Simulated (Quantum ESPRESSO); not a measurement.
# KClO3: valence-band photoemission, part 6 of 11

What would valence photoemission of KClO3 look like, and what sets its shape?

Quantum ESPRESSO 7.5; DFT, PBEsol, plane waves, ultrasoft GBRV pseudopotentials, scalar-relativistic (the session's first sound run).

So far. Step 5 (The base run: bands): The path shows a direct gap of 5.14 eV (valence top at T, conduction bottom at T). Step 6 (With LDA: self-consistent run): At this level the gap is 5.07 eV on the k-mesh of the self-consistent run, which can miss the band edges.

## Step 7: With LDA: levels for the DOS

Level of this step: DFT, LDA, plane waves, ultrasoft GBRV pseudopotentials, scalar-relativistic (Quantum ESPRESSO).

The levels for the density of states are solved on the fixed potential, without another SCF cycle.

Contents of nscf.in:

```
&control
  calculation = 'nscf'
  prefix = 'pes'
  outdir = './tmp'
  pseudo_dir = './pp'
  verbosity = 'high'
/
&system
  ibrav = 0
  nat = 5
  ntyp = 3
  ecutwfc = 40.0
  ecutrho = 200.0
  occupations = 'smearing'
  nbnd = 31
  smearing = 'fd'
  degauss = 0.00147
/
&electrons
  conv_thr = 3e-08
  mixing_beta = 0.5
  electron_maxstep = 120
  diago_full_acc = .true.
/
ATOMIC_SPECIES
K 39.0983 k_lda_v1.4.uspp.F.UPF
Cl 35.4500 cl_lda_v1.4.uspp.F.UPF
O 15.9990 o_lda_v1.2.uspp.F.UPF
CELL_PARAMETERS angstrom
 2.912008200 1.681248718 3.034903401
 -2.912008200 1.681248718 3.034903401
 0.000000000 -3.362497436 3.034903401
ATOMIC_POSITIONS crystal
K 0.981463000 0.981463000 0.981463000
Cl 0.489136000 0.489136000 0.489136000
O 0.412752000 0.412752000 0.828861000
O 0.412752000 0.828861000 0.412752000
O 0.828861000 0.412752000 0.412752000
K_POINTS automatic
10 10 10 0 0 0
```

Started as:

```sh
OMP_NUM_THREADS=1 mpirun -n 4 pw.x -nk 4 -in nscf.in > nscf.out
```

Output:

```text
[banner, memory and clock lines left out]
Program PWSCF v.7.5 starts

          URL

     Atomic positions and unit cell read from directory:
     ./tmp/pes.save/

     Message from routine setup:
     using ibrav=0 with symmetry is DISCOURAGED, use correct ibrav instead

     G-vector sticks info

     bravais-lattice index     =            0
     lattice parameter (alat)  =       8.5597  a.u.
     unit-cell volume          =     601.6131 (a.u.)^3
     number of atoms/cell      =            5
     number of atomic types    =            3
     number of electrons       =        34.00
     number of Kohn-Sham states=           31
     kinetic-energy cutoff     =      40.0000  Ry
     charge density cutoff     =     200.0000  Ry
     Exchange-correlation= SLA  PZ   NOGX NOGC
                           (   1   1   0   0   0   0   0)

     celldm(1)=   8.559652  celldm(2)=   0.000000  celldm(3)=   0.000000
     celldm(4)=   0.000000  celldm(5)=   0.000000  celldm(6)=   0.000000

     crystal axes: (cart. coord. in units of alat)
               a(1) = (   0.642888   0.371172   0.670020 )
               a(2) = (  -0.642888   0.371172   0.670020 )
               a(3) = (   0.000000  -0.742343   0.670020 )

     reciprocal axes: (cart. coord. in units 2 pi/alat)
               b(1) = (  0.777740  0.449029  0.497498 )
               b(2) = ( -0.777740  0.449029  0.497498 )
               b(3) = (  0.000000 -0.898057  0.497498 )

     PseudoPot. # 1 for K  read from file:
     ./pp/k_lda_v1.4.uspp.F.UPF
     Pseudo is Ultrasoft + core correction, Zval =  9.0
     Generated by new atomic code, or converted to UPF format
     Using radial grid of  841 points,  6 beta functions with:
                l(1) =   0
                l(2) =   0
                l(3) =   1
                l(4) =   1
                l(5) =   2
                l(6) =   2
     Q(r) pseudized with  6 coefficients,  rinner =    1.500   1.500   1.500
                                                       1.500   1.500

     PseudoPot. # 2 for Cl read from file:
     ./pp/cl_lda_v1.4.uspp.F.UPF
     Pseudo is Ultrasoft + core correction, Zval =  7.0
     Generated by new atomic code, or converted to UPF format
     Using radial grid of  909 points,  6 beta functions with:
                l(1) =   0
                l(2) =   0
                l(3) =   1
                l(4) =   1
                l(5) =   2
                l(6) =   2
     Q(r) pseudized with  8 coefficients,  rinner =    1.300   1.300   1.300
                                                       1.300   1.300

     PseudoPot. # 3 for O  read from file:
     ./pp/o_lda_v1.2.uspp.F.UPF
     Pseudo is Ultrasoft + core correction, Zval =  6.0
     Generated by new atomic code, or converted to UPF format
     Using radial grid of  737 points,  5 beta functions with:
                l(1) =   0
                l(2) =   0
                l(3) =   1
                l(4) =   1
                l(5) =   2
     Q(r) pseudized with  8 coefficients,  rinner =    0.900   0.900   0.900
                                                       0.900   0.900

     atomic species   valence    mass     pseudopotential
     K                 9.00    39.09830     K ( 1.00)
     Cl                7.00    35.45000     Cl( 1.00)
     O                 6.00    15.99900     O ( 1.00)

      6 Sym. Ops. (no inversion) found

                                    s                        frac. trans.

      isym =  1     identity

 cryst.   s( 1) = (     1          0          0      )
                  (     0          1          0      )
                  (     0          0          1      )

 cart.    s( 1) = (  1.0000000  0.0000000  0.0000000 )
                  (  0.0000000  1.0000000  0.0000000 )
                  (  0.0000000 -0.0000000  1.0000000 )

      isym =  2     120 deg rotation - cryst. axis [0,0,1]

 cryst.   s( 2) = (     0          1          0      )
                  (     0          0          1      )
                  (     1          0          0      )

 cart.    s( 2) = ( -0.5000000 -0.8660254 -0.0000000 )
                  (  0.8660254 -0.5000000 -0.0000000 )
                  (  0.0000000  0.0000000  1.0000000 )

      isym =  3     120 deg rotation - cryst. axis [0,0,-1]

 cryst.   s( 3) = (     0          0          1      )
                  (     1          0          0      )
                  (     0          1          0      )

 cart.    s( 3) = ( -0.5000000  0.8660254  0.0000000 )
                  ( -0.8660254 -0.5000000 -0.0000000 )
                  ( -0.0000000  0.0000000  1.0000000 )

      isym =  4     inv. 180 deg rotation - cart. axis [1,0,0]

 cryst.   s( 4) = (     0          1          0      )
                  (     1          0          0      )
                  (     0          0          1      )

 cart.    s( 4) = ( -1.0000000  0.0000000  0.0000000 )
                  ( -0.0000000  1.0000000  0.0000000 )
                  ( -0.0000000 -0.0000000  1.0000000 )

      isym =  5     inv. 180 deg rotation - cryst. axis [0,1,0]

 cryst.   s( 5) = (     1          0          0      )
                  (     0          0          1      )
                  (     0          1          0      )

 cart.    s( 5) = (  0.5000000  0.8660254  0.0000000 )
                  (  0.8660254 -0.5000000 -0.0000000 )
                  (  0.0000000  0.0000000  1.0000000 )

      isym =  6     inv. 180 deg rotation - cryst. axis [1,1,0]

 cryst.   s( 6) = (     0          0          1      )
                  (     0          1          0      )
                  (     1          0          0      )

 cart.    s( 6) = (  0.5000000 -0.8660254 -0.0000000 )
                  ( -0.8660254 -0.5000000 -0.0000000 )
                  ( -0.0000000  0.0000000  1.0000000 )

   Cartesian axes

     site n.     atom                  positions (alat units)
         1        K      tau(   1) = (   0.0000000  -0.0000000   1.9727990  )
         2        Cl     tau(   2) = (   0.0000000   0.0000000   0.9831924  )
         3        O      tau(   3) = (   0.0000000  -0.3088957   1.1084573  )
         4        O      tau(   4) = (  -0.2675115   0.1544478   1.1084573  )
         5        O      tau(   5) = (   0.2675115   0.1544478   1.1084573  )

   Crystallographic axes

     site n.     atom                  positions (cryst. coord.)
         1        K      tau(   1) = (  0.9814630  0.9814630  0.9814630  )
         2        Cl     tau(   2) = (  0.4891360  0.4891360  0.4891360  )
         3        O      tau(   3) = (  0.4127520  0.4127520  0.8288610  )
         4        O      tau(   4) = (  0.4127520  0.8288610  0.4127520  )
[...]
k = 0.0000-0.2694 0.2985 (  2571 PWs)   bands (ev):

[...]
k = 0.0000 0.5388-0.1492 (  2578 PWs)   bands (ev):

[...]
k = 0.0000 0.4490-0.0995 (  2585 PWs)   bands (ev):

[...]
k = 0.0000 0.3592-0.0497 (  2572 PWs)   bands (ev):

[...]
k = 0.0000 0.2694 0.0000 (  2577 PWs)   bands (ev):

[...]
k = 0.0000 0.1796 0.0497 (  2578 PWs)   bands (ev):

[...]
k =-0.0778-0.0449 0.2487 (  2570 PWs)   bands (ev):

[...]
k =-0.0778-0.1347 0.2985 (  2567 PWs)   bands (ev):

[...]
k =-0.0778-0.2245 0.3482 (  2570 PWs)   bands (ev):

[...]
k =-0.0778 0.5837-0.0995 (  2578 PWs)   bands (ev):

[...]
k =-0.0778 0.4939-0.0497 (  2572 PWs)   bands (ev):

[...]
k =-0.0778 0.4041 0.0000 (  2572 PWs)   bands (ev):

[...]
k =-0.0778 0.3143 0.0497 (  2576 PWs)   bands (ev):

[...]
k =-0.0778 0.2245 0.0995 (  2577 PWs)   bands (ev):

[...]
k =-0.1555-0.0898 0.3482 (  2567 PWs)   bands (ev):

[...]
k =-0.1555-0.1796 0.3980 (  2564 PWs)   bands (ev):

[...]
k =-0.1555 0.6286-0.0497 (  2569 PWs)   bands (ev):

[...]
k =-0.1555 0.5388 0.0000 (  2572 PWs)   bands (ev):

[...]
k =-0.1555 0.4490 0.0497 (  2577 PWs)   bands (ev):

[...]
k =-0.1555 0.3592 0.0995 (  2579 PWs)   bands (ev):

[...]
k =-0.1555 0.2694 0.1492 (  2576 PWs)   bands (ev):

[...]
k =-0.2333-0.1347 0.4477 (  2568 PWs)   bands (ev):

[...]
k =-0.2333 0.6735 0.0000 (  2569 PWs)   bands (ev):

[...]
k =-0.2333 0.5837 0.0497 (  2566 PWs)   bands (ev):

[...]
k =-0.2333 0.4939 0.0995 (  2572 PWs)   bands (ev):

[...]
k =-0.2333 0.4041 0.1492 (  2577 PWs)   bands (ev):

[...]
k =-0.2333 0.3143 0.1990 (  2582 PWs)   bands (ev):

[...]
k = 0.4666 0.2694-0.4477 (  2555 PWs)   bands (ev):

[...]
k = 0.4666 0.1796-0.3980 (  2562 PWs)   bands (ev):

[...]
k = 0.4666 0.0898-0.3482 (  2565 PWs)   bands (ev):

[...]
k = 0.4666-0.0000-0.2985 (  2575 PWs)   bands (ev):

[...]
k = 0.4666-0.0898-0.2487 (  2568 PWs)   bands (ev):

[...]
k = 0.3889 0.2245-0.3482 (  2568 PWs)   bands (ev):

[...]
k = 0.3889 0.1347-0.2985 (  2571 PWs)   bands (ev):

[...]
k = 0.3889 0.0449-0.2487 (  2576 PWs)   bands (ev):

[...]
k = 0.3111 0.1796-0.2487 (  2574 PWs)   bands (ev):

[...]
k = 0.3111 0.0898-0.1990 (  2580 PWs)   bands (ev):

[...]
k = 0.2333 0.1347-0.1492 (  2583 PWs)   bands (ev):

[...]
k = 0.0000 0.0000 0.2985 (  2573 PWs)   bands (ev):

[...]
k = 0.0000-0.0898 0.3482 (  2556 PWs)   bands (ev):

[...]
k = 0.0000-0.1796 0.3980 (  2569 PWs)   bands (ev):

[...]
k = 0.0000 0.6286-0.0497 (  2573 PWs)   bands (ev):

[...]
k = 0.0000 0.5388 0.0000 (  2578 PWs)   bands (ev):

[...]
k = 0.0000 0.4490 0.0497 (  2571 PWs)   bands (ev):

[...]
k = 0.0000 0.3592 0.0995 (  2588 PWs)   bands (ev):

[...]
k =-0.0778-0.0449 0.3980 (  2563 PWs)   bands (ev):

[...]
k =-0.0778-0.1347 0.4477 (  2563 PWs)   bands (ev):

[...]
k =-0.0778 0.6735 0.0000 (  2568 PWs)   bands (ev):

[...]
k =-0.1555-0.0898 0.4975 (  2566 PWs)   bands (ev):

[...]
k =-0.1555 0.5388 0.1492 (  2566 PWs)   bands (ev):

[...]
k =-0.1555 0.4490 0.1990 (  2572 PWs)   bands (ev):

[...]
k = 0.5444 0.3143-0.3980 (  2561 PWs)   bands (ev):

[...]
k = 0.3889 0.2245-0.1990 (  2575 PWs)   bands (ev):

[...]
k =-0.0000-0.0000 0.4477 (  2550 PWs)   bands (ev):

[...]
k =-0.0000-0.0898 0.4975 (  2555 PWs)   bands (ev):

[...]
k =-0.0000 0.7184 0.0497 (  2575 PWs)   bands (ev):

[...]
k =-0.0000 0.6286 0.0995 (  2575 PWs)   bands (ev):

[...]
k =-0.0000 0.5388 0.1492 (  2564 PWs)   bands (ev):

[...]
k =-0.0778-0.0449 0.5472 (  2561 PWs)   bands (ev):

[...]
k =-0.0778 0.7633 0.0995 (  2564 PWs)   bands (ev):

[...]
k =-0.0778 0.6735 0.1492 (  2563 PWs)   bands (ev):

[...]
k =-0.0778 0.5837 0.1990 (  2559 PWs)   bands (ev):

[...]
k = 0.6222 0.3592-0.3482 (  2556 PWs)   bands (ev):

[...]
k = 0.6222 0.2694-0.2985 (  2553 PWs)   bands (ev):

[...]
k = 0.6222 0.1796-0.2487 (  2562 PWs)   bands (ev):

[...]
occupation numbers
[...]
k = 0.5444 0.3143-0.2487 (  2540 PWs)   bands (ev):

[...]
occupation numbers
[...]
k = 0.0000 0.0000 0.5970 (  2550 PWs)   bands (ev):

[...]
occupation numbers
[...]
k = 0.0000 0.8083 0.1492 (  2555 PWs)   bands (ev):

[...]
occupation numbers
[...]
k = 0.0000 0.7184 0.1990 (  2550 PWs)   bands (ev):

[...]
12.3594  12.5085  12.9810  13.5981  13.8153  14.4862  16.2075

     occupation numbers
[...]
0.0000   0.0000   0.0000   0.0000   0.0000   0.0000   0.0000

          k = 0.7000 0.4041-0.2985 (  2560 PWs)   bands (ev):

[...]
12.5331  12.9305  13.1494  13.1627  13.5158  14.2487  16.1551

     occupation numbers
[...]
0.0000   0.0000   0.0000   0.0000   0.0000   0.0000   0.0000

          k = 0.7000 0.3143-0.2487 (  2564 PWs)   bands (ev):

[...]
12.4832  12.6558  13.0912  13.3282  13.6687  14.4146  16.2176

     occupation numbers
[...]
1.0000   1.0000   1.0000   1.0000   1.0000   1.0000   1.0000   1.0000
     1.0000   0.0000   0.0000   0.0000   0.0000   0.0000   0.0000   0.0000
     0.0000   0.0000   0.0000   0.0000   0.0000   0.0000   0.0000

          k = 0.0000 0.0000-0.7462 (  2556 PWs)   bands (ev):

   -25.4516 -22.0136 -16.9044 -16.9044  -9.4503  -9.1903  -9.1903  -8.8804
    -4.7420  -4.3743  -4.3743  -0.9945  -0.9945   0.6481   0.6481   1.5323
     1.8107   6.8812   6.8812   7.5633   9.8748  10.8572  11.6278  11.6278
    12.9427  12.9427  13.0875  13.2114  13.2114  13.9949  16.1308

     occupation numbers
     1.0000   1.0000   1.0000   1.0000   1.0000   1.0000   1.0000   1.0000
     1.0000   1.0000   1.0000   1.0000   1.0000   1.0000   1.0000   1.0000
     1.0000   0.0000   0.0000   0.0000   0.0000   0.0000   0.0000   0.0000
     0.0000   0.0000   0.0000   0.0000   0.0000   0.0000   0.0000

     the Fermi energy is     6.3989 ev
     (compare with:     6.4032 eV, computed in scf)

     XML data file, pseudopotentials, collected wavefunctions

                                        0.00s GPU  (    2526 calls)
```

The job ended after 84 s (4 MPI ranks of Arm Neoverse V1, shared host; 5.6 min of CPU time).

This step gave:

| Property | Result |
| --- | --- |
| Fermi energy | 6.399 eV |

[end of part 6 of 11]

[Logs are printed without paths, hosts, clocks, repeated set-up lines and the standing remarks that a program may print on its own settings, such as how far it seeks lower states.]

[Hosts, paths, dates, database ids (printed as entryN), source tags and the programs' standing remarks are cut or masked in the printed files.]

[Maps of the electrostatic potential energy from the unnamed code leave out the sawtooth potential of an applied field or a dipole correction, so their vacuum need not be flat; work functions include it.]

[Peak lists hold at most the 14 tallest peaks of each spectrum; further lines can be left out.]
